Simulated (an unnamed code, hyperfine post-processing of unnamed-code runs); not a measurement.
# A contact shift by hand: 17O in K2NiO2

A spin-polarised calculation (DFT, PBEsol+U, plane-wave PAW, default files (PAW set soft_2), collinear spin, scalar-relativistic; the unnamed code) with all Ni moments parallel (S = 1 each) puts a spin density ρ↑ − ρ↓ of 0.07386 e/Å³, counted along the moments, at one O nucleus (bonded to 1 Ni at 1.71 Å). Take g = 2, spin-only moments and Θ = 0 K (a pure Curie law); γ/2π of 17O is -5.7742 MHz/T.

**Task.** Find the contact field, the hyperfine constant and the contact shift at 298 K and 400 K, supposing that the crystal is a paramagnet with these local moments at both.

1. A spin density ρ_s carries a moment density μB ρ_s, and the contact field is B_c = (2μ₀/3) μB ρ_s. For 1 e/Å³ that is 7.769 T, so B_c = 0.5738 T.

2. With H = A S·I summed over the ions, A = γB_c/(2πS) = -5.7742 × 0.5738 / 1 = -3.31 MHz.

3. In a field B0 the paramagnet reaches only a fraction of saturation, M/M_sat = g μB (S + 1) B0 / [3 k_B (T − Θ)]. At 298 K this is 3.0054e-03 per tesla, or 1.41 % at 4.7 T.

4. The shift is that fraction of B_c over B0, so B0 drops out: δ = 0.5738 × 3.0054e-03 × 10⁶ = 1720 ppm at 298 K.

5. At 400 K it scales by (298 − Θ)/(400 − Θ) = 0.745, to 1280 ppm.

6. The sign says that the spin at the nucleus is parallel to the Ni moments. Over this level and the 2 others of the session's ladder with the same moment and an open gap (any hybrids aside), the field runs from 0.574 to 2.56 T. Spin flips in this cell gave a rough Θ of -31 K, not relied on, which would scale the first shift by 0.91. The flip reverses only 2 of the 4 nearest couplings; if all are alike and farther ones are small, Θ would be near -61 K, and at 298 K every shift would be 0.83 times the value at Θ = 0. The valence electrons alone give 4.35 T; the rest is the cores' response, which is the less certain part. Orbital and pseudocontact parts are not included.

The run (unnamed code, SCF and fields at the nuclei, PBEsol+U, spin-polarised, K2NiO2, 10 atoms, k-mesh 3×6×6, cutoff 420 eV) took 25 s on 4 threads of Arm Neoverse V1, shared host.

[Hosts, paths, dates, database ids (printed as entryN), source tags and the programs' standing remarks are cut or masked in the printed files.]
